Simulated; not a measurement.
# Hf_Li (+2) in a 54-atom cell of LiF (Fm-3m), part 2 of 2

Wanted: the geometry of Hf_Li at charge +2 in LiF (Fm-3m), and the states that it brings. We take a cell of 54 host atoms with 1 Li taken out and 1 Hf put in.

Plane-wave PAW DFT, PBEsol; relaxation and single points of a defect supercell at fixed charge in a uniform background.

So far: Starting point; Relaxing the atoms, PBEsol.

### Step 3. Single point

Level of this step: plane-wave PAW DFT, PBEsol; single point of a charged defect supercell on the structure relaxed with PBEsol; PAW set soft_1.

The relaxed structure is kept and the sampling changed to a 2×2×2 shifted mesh. This run also reports how far each state near the gap is spread, and the spin density at the nuclei.

The sampling is now a 2×2×2 shifted mesh.

File qp2_M1.point/input.yaml:

```yaml
crystal:
  checkpoint: "../qp2_M1.relax.run"
  host: checkpoint
total_charge: 2
basis:
  ecutwfc: 420
  xc_grid: 2
hamiltonian:
  xc: pbesol
  pseudopotentials: { kind: paw, paw: { folder: soft_1 }, xc_functional: pbe }
kpoints:
  mp_grid: { grid: [2, 2, 2], shift: [0.5, 0.5, 0.5] }
magnetization:
  spin_polarized: true
  initial_magnetization: 1
  spin_locking: { lock_magnetization: hard }
scf:
  occupations: { method: fermi_dirac, width: 0.01 }
  max_iter: 60
output:
  forces: true
  eigenvalues: true
  charged_corrections:
    epsilon: 2.09
    static_epsilon: 9.46
    defect_position: [0.666667, 0.666667, 0.333333]
  eigenstates: { localisation: true }
  populations: true
  efg: {}
  band_densities: [{ bands: [v1, v1] }, { bands: [c1, c1] }]
  write_density: true
  write_potential: true
  volumetric_format: npy
checkpoint:
  read: "../qp2_M1.relax.run"
  write: "../qp2_M1.point.run"
  compress: false
  write_wavefunctions: false
  write_every: 100000
```

Launch:

```
$ dft run input.yaml --threads 4 --pin off --max-ram 7536MiB --backend cpu --events-out ev --progress --plain --runs-dir out
```

Numbers of over 12 decimals in the logs are rounded to 6 here.

The program printed:

```text
[...]
crystal.checkpoint: the structure is that of <dir>, a `relax` run, at its step 11: its result, under pbesol at a charge of 2 e; 54 atoms read, 0 with a starting moment; crystal.structure_sha256 for this input is
Hf: output.efg is read without spin–orbit coupling, which moves field gradients at and beside such atoms by some per cent and up to a factor of two; PAW files take it under magnetization.noncollinear and magnetization.spin_orbit
[...]
Crystal: 54 atoms, lattice volume = 434.138 Å³
Basis set: ecut = 420 eV, 8441 PW (Γ), exchange–correlation on 120×120×120 points (8 copies of the dense FFT grid, shifted against one another)
Bands: 200, of which v1, the nominal top of the filled ones, is band 146 counted from 1 (145 counted from 0)
Symmetry: 1 space group operations
[...]
k-points: 4 of 8 (time reversal used)
[...]
Stability of the state it starts from, as read at its close in the collinear treatment: not read negative (Ritz values of 1 − χ₀K, real part plus size of imaginary part, from 0.95 to 2.0, by its mixing steps under no symmetry); [...]
Starting moments: Σ|m| = 1 μB on 54 of 54 sites; this step starts from the density that it was given
[...]
iter 1 solved again at ethr=6.06e-7 eV; its pass at ethr=3.10e-3 eV (dr2=1.76e-3 eV) is discarded
[...]
SCF iter   6: F=-42582.703858 eV  HF=-42582.703858 eV  |F-HF|=8.99e-9  |Δ(HF+E_count)|=   2.47e-7  Δρ=1.87e-6 (↑1.83e-6 ↓1.87e-6)  dr2=4.07e-8  dr2_m=5.31e-10  M=1.000 μB ∫|m|=1.026 μB  ethr=3.44e-11  ⟨swp⟩=12.8  Hψ=10350  notcnv=0
SCF 1 converged in 6 iterations: F = -42582.703858 eV  dr2 = 4.07e-8
[...]
SCF converged after 6 iterations
[...]
Magnetization: 1.0000 μB (146.0000 up, 145.0000 down)
Absolute magnetization: 1.0375 μB (∫|ρ↑−ρ↓|, with the PAW one-centre terms)
[...]
Per-site moments (μB) at R_I (Å): [(-9.960906524701308e-6, 0.799463), (-6.215515815775969e-5, 0.784078), (0.000113836, 0.824803), [... 51 left out ...]
Free energy (F): -42582.703858 eV
[...]
Internal energy: -42582.703858 eV  (E = F + TS)
E sigma→0 (E₀):  -42582.703858 eV
Fermi energy:    8.584336 (↑ 8.584336, ↓ 5.550552) eV
[...]
--- Forces (eV/Å), atoms counted from 1 ---
  atom   1  Li    -0.00085717     0.00102532    -0.00692801
  atom   2  F     -0.00191385    -0.00188071    -0.00027819
  [... 6 atoms left out ...]
  atom   9  Li     0.00379538    -0.00613269     0.00014817
  [... 3 atoms left out ...]
  atom  13  Li     0.00425889     0.00004909    -0.00296907
  [... 1 atom left out ...]
  atom  15  Li    -0.00186695    -0.00702381    -0.00369309
  [... 12 atoms left out ...]
  atom  28  F      0.00379456    -0.01834107    -0.03186752
  [... 3 atoms left out ...]
  atom  32  F      0.00353084    -0.02596484    -0.01806350
  [... 1 atom left out ...]
  atom  34  F      0.01711244    -0.01429414    -0.01476081
  [... 9 atoms left out ...]
  atom  44  F     -0.01857149     0.01324655     0.01400810
  [... 1 atom left out ...]
  atom  46  F     -0.00209973     0.03004109     0.01761253
  [... 3 atoms left out ...]
  atom  50  F     -0.00314279     0.01791127     0.03003912
  atom  51  Hf     0.00289217    -0.00534633    -0.00011875
  [... 3 atoms left out ...]
  max |Σ_I F_I| component: 2.07e-6 eV/Å
--- PAW observables at the nuclei: V_zz in 10²¹ V/m², potentials from the cell's mean, atoms counted from 1 ---
  [... 16 lines on atoms farther from the defect left out ...]
  atom   9  Li V_zz =    +0.118592   η = 0.7356   by run symmetry: allowed
            electrostatic potential = -167.655356 V   contact ρ = 92.998822 e/Å³   contact ρ_s (e/Å³): all electrons +0.013066, valence +0.012925
  [... 6 lines on atoms farther from the defect left out ...]
  atom  13  Li V_zz =    +0.118484   η = 0.7305   by run symmetry: allowed
[...]
atom  15  Li V_zz =    +0.119449   η = 0.7402   by run symmetry: allowed
[...]
atom  28  F  V_zz =    +2.861152   η = 0.9055   by run symmetry: allowed
[...]
atom  32  F  V_zz =    +2.875827   η = 0.9037   by run symmetry: allowed
[...]
atom  34  F  V_zz =    +2.865535   η = 0.8985   by run symmetry: allowed
[...]
atom  44  F  V_zz =    +2.863744   η = 0.8994   by run symmetry: allowed
[...]
atom  46  F  V_zz =    +2.873094   η = 0.9047   by run symmetry: allowed
[...]
atom  50  F  V_zz =    +2.860347   η = 0.9057   by run symmetry: allowed
[...]
atom  51  Hf V_zz =   -11.237061   η = 0.0615   by run symmetry: allowed
[...]
--- Charged-cell corrections in eV (Makov–Payne, q = +2.000 e, ε = 2.090 of the electrons, 9.460 with the ions) ---
[...]
E_corr1          = +5.256127  (monopole, q²α_M/2εL)
  F Makov-Payne    = n/a  (the rows are of the electrons' constant alone; dft place-levels tells what screens the charge)
[...]
--- Band table (eV; the first three rows and the last of 8) ---
[...]
[... further k-points left out ...]
--- Löwdin populations: 54 sites ---
  site symbol       q [e]    m [muB]
     0     Li      2.2125     0.0000
     1      F      7.7156     0.0001
  [... 6 atoms left out ...]
     8     Li      2.2109     0.0032
  [... 3 atoms left out ...]
    12     Li      2.2109     0.0032
  [... 1 atom left out ...]
    14     Li      2.2109     0.0032
  [... 12 atoms left out ...]
    27      F      7.5221     0.0127
  [... 3 atoms left out ...]
    31      F      7.5226     0.0128
  [... 1 atom left out ...]
    33      F      7.5222     0.0126
  [... 9 atoms left out ...]
    43      F      7.5221     0.0126
  [... 1 atom left out ...]
    45      F      7.5225     0.0128
  [... 3 atoms left out ...]
    49      F      7.5221     0.0127
    50     Hf     24.8223     0.8578
  [... 3 atoms left out ...]
  spilling = 0.005210 (of n_electrons = 291.000000)
--- Band densities, each state counted as filled ---
  window                                       electrons  max residual (eV)  cut levels
  bands: [v1, v1]                    1.000000 + 1.000000             2.5e-4           0
  bands: [c1, c1]                    1.000000 + 1.000000             2.4e-4           0
```

The job ended after 60 s (4 threads of Arm Neoverse V1, shared host; peak memory 2.1 GiB).

Under PBEsol at a 2×2×2 shifted mesh the largest force component on this structure is 0.03 eV/Å.

From eigenstates.tsv, first k-point; energies on the run's zero. The participation number counts the atoms that a state is spread over, of 54; bands count from 0.

```tsv
spin	band	energy (eV)	occupation	participation	largest share on	share
down	139	1.800	1.00	15.0	F20	0.11
down	140	1.815	1.00	18.1	F8	0.10
down	141	1.881	1.00	18.3	F18	0.08
down	142	1.895	1.00	15.9	F52	0.09
down	143	1.943	1.00	21.3	F52	0.07
down	144	1.950	1.00	16.5	F26	0.09
down	145	9.155	0.00	2.6	Hf51	0.60
down	146	9.166	0.00	2.6	Hf51	0.61
down	147	9.665	0.00	3.5	Hf51	0.52
down	148	10.668	0.00	19.5	Hf51	0.16
down	149	12.124	0.00	48.4	Li15	0.04
up	140	1.812	1.00	18.4	F8	0.10
up	141	1.881	1.00	18.3	F18	0.08
up	142	1.895	1.00	15.9	F24	0.09
up	143	1.941	1.00	21.0	F52	0.07
up	144	1.949	1.00	16.3	F26	0.09
up	145	8.276	1.00	3.1	Hf51	0.55
up	146	8.874	0.00	2.6	Hf51	0.60
up	147	8.885	0.00	2.6	Hf51	0.61
up	148	10.542	0.00	21.5	Hf51	0.14
up	149	11.928	0.00	28.6	Hf51	0.06
up	150	12.205	0.00	35.1	Hf51	0.07
```

Under PBEsol at the first k-point of a 2×2×2 shifted mesh, the highest filled state is spin up, spread over 3 of 54 atoms, and the lowest empty one, 0.60 eV above it, is spin up, spread over 3 of 54 atoms.

Löwdin populations of the atoms near the centre, and their excess over far atoms of the same element, which can also hold differences between inequivalent host sites (the log counts sites from 0):

```tsv
atom	distance from the centre (Å)	electrons	excess
Hf51	0.01	24.822	-
F50	2.06	7.522	-0.194
F44	2.06	7.522	-0.194
F32	2.06	7.523	-0.194
F34	2.06	7.522	-0.194
F46	2.07	7.522	-0.194
F28	2.07	7.522	-0.194
Li13	2.99	2.211	-0.003
```

The largest moments in the atoms' spheres: Hf51 0.29, F32 0.02, F46 0.02, F28 0.02, F50 0.02, F34 0.02 μB.

Isotropic hyperfine couplings from the contact spin densities (Fermi contact term with core polarisation, no dipolar part), the largest:

```tsv
atom	isotope	distance from the centre (Å)	contact spin density (e/Å³)	A (MHz)
Hf51	177Hf	0.01	6.67	179.4
F8	19F	3.40	0.184	114.4
F16	19F	3.41	0.183	114.4
F32	19F	2.06	0.132	82.1
F46	19F	2.07	0.132	82.1
F28	19F	2.07	0.131	81.8
F50	19F	2.06	0.131	81.7
F34	19F	2.06	0.130	81.2
F44	19F	2.06	0.130	81.2
F52	19F	3.45	0.00973	6.1
```

Spin density in the ac plane at fractional y = 0.667, through the centre, with atoms of Li and Hf within 0.45 Å of it.

Values in e/Å³, 13 rows by 16 columns, each cell a mean:
```
0.00 0.00 0.00 0.00 0.00 0.00 0.00 0.00 0.00 0.00 0.00 0.00 0.00 0.00 0.00 0.00
0.00 0.00 0.00 0.00 0.00 0.00 0.00 0.00 0.00 0.00 0.00 0.00 0.00 0.00 0.00 0.00
0.00 0.00 0.00 0.00 0.00 0.00 0.00 0.00 0.00 0.00 0.00 0.00 0.00 0.00 0.00 0.00
0.00 0.00 0.00 0.00 0.00 0.00 0.00 0.00 0.00 0.00 0.00 0.00 0.00 0.00 0.00 0.00
0.00 0.00 0.00 0.00 0.00 0.00 0.00 0.00 0.00 0.00 0.00 0.00 0.00 0.00 0.00 0.00
0.00 0.00 0.00 0.00 0.00 0.00 0.01 0.01 0.00 0.00 0.00 0.00 0.00 0.00 0.00 0.00
0.00 0.00 0.00 0.00 0.00 0.00 0.02 0.05 0.05 0.01 0.02 0.01 0.00 0.00 0.00 0.00
0.00 0.00 0.00 0.00 0.00 0.00 0.02 0.07 0.20 0.14 0.07 0.04 0.00 0.00 0.00 0.00
0.00 0.00 0.00 0.00 0.00 0.00 0.01 0.02 0.09 0.12 0.06 0.05 0.13 0.05 0.02 0.00
0.00 0.00 0.00 0.00 0.00 0.00 0.00 0.00 0.01 0.00 0.07 0.05 0.21 0.15 0.04 0.01
0.00 0.00 0.00 0.00 0.00 0.00 0.00 0.00 0.00 0.00 0.01 0.02 0.02 0.06 0.04 0.01
0.00 0.00 0.00 0.00 0.00 0.00 0.00 0.00 0.00 0.00 0.00 0.00 0.00 0.01 0.01 0.01
0.00 0.00 0.00 0.00 0.00 0.00 0.00 0.00 0.00 0.00 0.00 0.00 0.00 0.00 0.00 0.00
```
Columns run along a (8.5 Å), rows up along c (8.5 Å). Atoms in or near the plane, at fractional coordinates: Li at (0.02, 0.98), Li at (0.02, 0.33), Li at (0.00, 0.67), Li at (0.33, 0.00), Li at (0.31, 0.33), Li at (0.31, 0.69), Li at (0.67, 0.98), Hf at (0.67, 0.33), Li at (0.67, 0.69).

Electrostatic potential energy in the ac plane at fractional y = 0.667, through the centre, with atoms of Li and Hf within 0.45 Å of it. With pseudopotentials it is smooth inside the atoms' cores, unlike the true potential.

Ten even steps from '_' (-29 eV) to '@' (9 eV), each cell a mean:
```
____++%%@@@@##--__::##@@@@@@**..__::##@@@@@@%%==
==::++%%@@@@@@%%++++##@@@@@@%%++::--##@@@@@@@@##
%%####%%@@@@@@@@@@%%@@@@@@@@@@%%####%%@@@@@@@@@@
@@@@@@@@@@@@@@@@@@@@@@@@@@@@@@@@@@@@@@@@@@@@@@@@
@@@@@@@@@@%%%%@@@@@@@@@@@@@@%%%%@@@@@@@@@@@@@@@@
%%@@@@@@@@##++++##@@@@@@@@%%++==**%%@@@@@@%%##**
--##@@@@@@##::__--##@@@@@@%%==__..++%%@@@@%%++::
__--%%@@@@%%==____++%%@@@@@@**..__::##@@@@@@++__
__::##@@@@@@##--::==%%@@@@@@%%++::--##@@@@@@%%--
++++##@@@@@@@@%%####%%@@@@@@@@%%####%%@@@@@@@@%%
@@%%@@@@@@@@@@@@@@@@@@@@@@@@@@@@@@@@@@@@@@@@@@@@
@@@@@@@@@@@@@@@@@@@@@@@@%%%%##%%%%@@@@@@@@@@@@@@
@@@@@@@@@@@@@@@@@@@@@@@@##**==++**%%@@@@@@@@@@@@
##@@@@@@@@%%####%%@@@@@@##==____::++%%@@@@@@%%##
::++%%@@@@##--::++%%@@@@##--__..__..++%%@@%%**::
__..**@@@@##::__..++%%@@%%==__::--__::##%%@@##::
....==%%@@@@**..__==%%@@%%**::__::....**%%@@%%++
**==**%%@@@@%%**==**%%@@@@%%++::____..++%%@@@@%%
@@%%%%@@@@@@@@@@%%%%@@@@@@@@%%**==::--**%%@@@@@@
@@@@@@@@@@@@@@@@@@@@@@@@@@@@@@%%########%%@@@@@@
@@@@@@@@@@@@@@@@@@@@@@@@@@@@@@@@@@%%%%%%@@@@@@@@
%%@@@@@@@@%%##**%%@@@@@@@@@@%%%%%%@@@@@@@@@@%%%%
==##@@@@@@%%==::--##@@@@@@%%**==**%%@@@@@@%%##==
__--##@@@@@@++____--%%@@@@%%==__..++%%@@@@@@**::
```
Columns run along a (8.5 Å; values clipped at the 3rd and 97th percentile), rows up along c (8.5 Å). Atoms in or near the plane, at fractional coordinates: Li at (0.02, 0.98), Li at (0.02, 0.33), Li at (0.00, 0.67), Li at (0.33, 0.00), Li at (0.31, 0.33), Li at (0.31, 0.69), Li at (0.67, 0.98), Hf at (0.67, 0.33), Li at (0.67, 0.69).

Valence density in the ac plane at fractional y = 0.667, through the centre, with atoms of Li and Hf within 0.45 Å of it. It is the smooth field of the valence electrons, not physical close to the nuclei.

Ten steps, logarithmic in the rise over the least value, from '0' (0 e/Å³) to '9' (43 e/Å³), each cell a mean:
```
652000035400000464000002
331000001100000133000000
000000000000000000000000
000000000000000000000000
000000000000000000000000
000000110000001210000000
300000353000002552000014
630000355100001464000015
540000034100000133000003
110000000000000000000000
000000000000000000000000
000000000000000000000000
000000000000011110000000
000000000000124431000000
410000342000136874100003
641000365100026997300003
552000145200013798410001
120000012100001466410000
000000000000000122210000
000000000000000000000000
000000000000000000000000
000000000000000000000000
200000143000001210000002
530000256300002551000004
```
Columns run along a (8.5 Å), rows up along c (8.5 Å). Atoms in or near the plane, at fractional coordinates: Li at (0.02, 0.98), Li at (0.02, 0.33), Li at (0.00, 0.67), Li at (0.33, 0.00), Li at (0.31, 0.33), Li at (0.31, 0.69), Li at (0.67, 0.98), Hf at (0.67, 0.33), Li at (0.67, 0.69).

From the caveats of place-levels on the PBEsol run of this state at a 2×2×2 shifted mesh, each cut to its opening words:

- charge +2 (1 μB): it parts from the run at its places by a charge that spreads by about 1.4 Å along one vector (1.2 Å or more is wide), by its potential at epsilon 2.09, taken [...]
- charge +2 (1 μB): its alignment with the host at atomic sites is doubtful: the cell is too small to show whether the defect's potential has decayed: take a larger one

### Step 4. Outcome

- charge: +2
- total moment: 1.00 μB, locked in the input
- energy gained in the first finished relaxation of this state as set up: 2.31 eV, from the randomly displaced start
- largest displacement from the ideal sites: 0.18 Å
- neighbours of Hf51: F 2.06, F 2.06, F 2.06, F 2.06, F 2.06, F 2.06 Å
- correction by place-levels, image charge and alignment (PBEsol): 3.02 eV
- move of Hf51 off its site: 0.00 Å
- highest filled state at the first k-point: spin up, spread over 3 of 54 atoms
- lowest empty state at the first k-point: 0.60 eV above it, spin up, spread over 3 of 54 atoms
- largest contact hyperfine coupling: 179 MHz (177Hf, Hf51)

At charge +2 the cell relaxes by 2.31 eV from its start (a figure that depends in part on that start) in its first finished relaxation; after the last one (PBEsol) atoms stand up to 0.18 Å from the ideal sites; at the first k-point the highest filled state is spread over 3 of 54 atoms and the lowest empty one lies 0.60 eV above it. place-levels (PBEsol) holds charge +2 at 1 μB, and puts (+2/+1) at 6.09 eV above the valence top, with a gap of 9.06 eV. The energy fell by 2.308 eV from the randomly displaced start; against the sites as typed, Li39 ends farthest off, by 0.18 Å, once the mean shift is taken out. Against a neutral run at the same places, place-levels reads the difference in charge as wide (1.36 Å where it is widest against the cell, wide from 1.20 Å); the carrier so read can be that of either run. Limits: the images are only 8.5 Å apart; PBEsol makes the gap too small and tends to spread out bound carriers; spin–orbit coupling, which can matter with heavy atoms, is left out.

[Logs are printed without paths, hosts, clocks, repeated set-up lines and the standing remarks that a program may print on its own settings, such as how far it seeks lower states.]

[Hosts, paths, dates, database ids (printed as entryN), source tags and the programs' standing remarks are cut or masked in the printed files.]

[A defect's name tells the site on which it was built; relaxed atoms can leave that site.]

[For some hosts the program warned that the k-mesh of the response run may be too coarse for force constants and the static dielectric constant; such warnings are not shown here.]
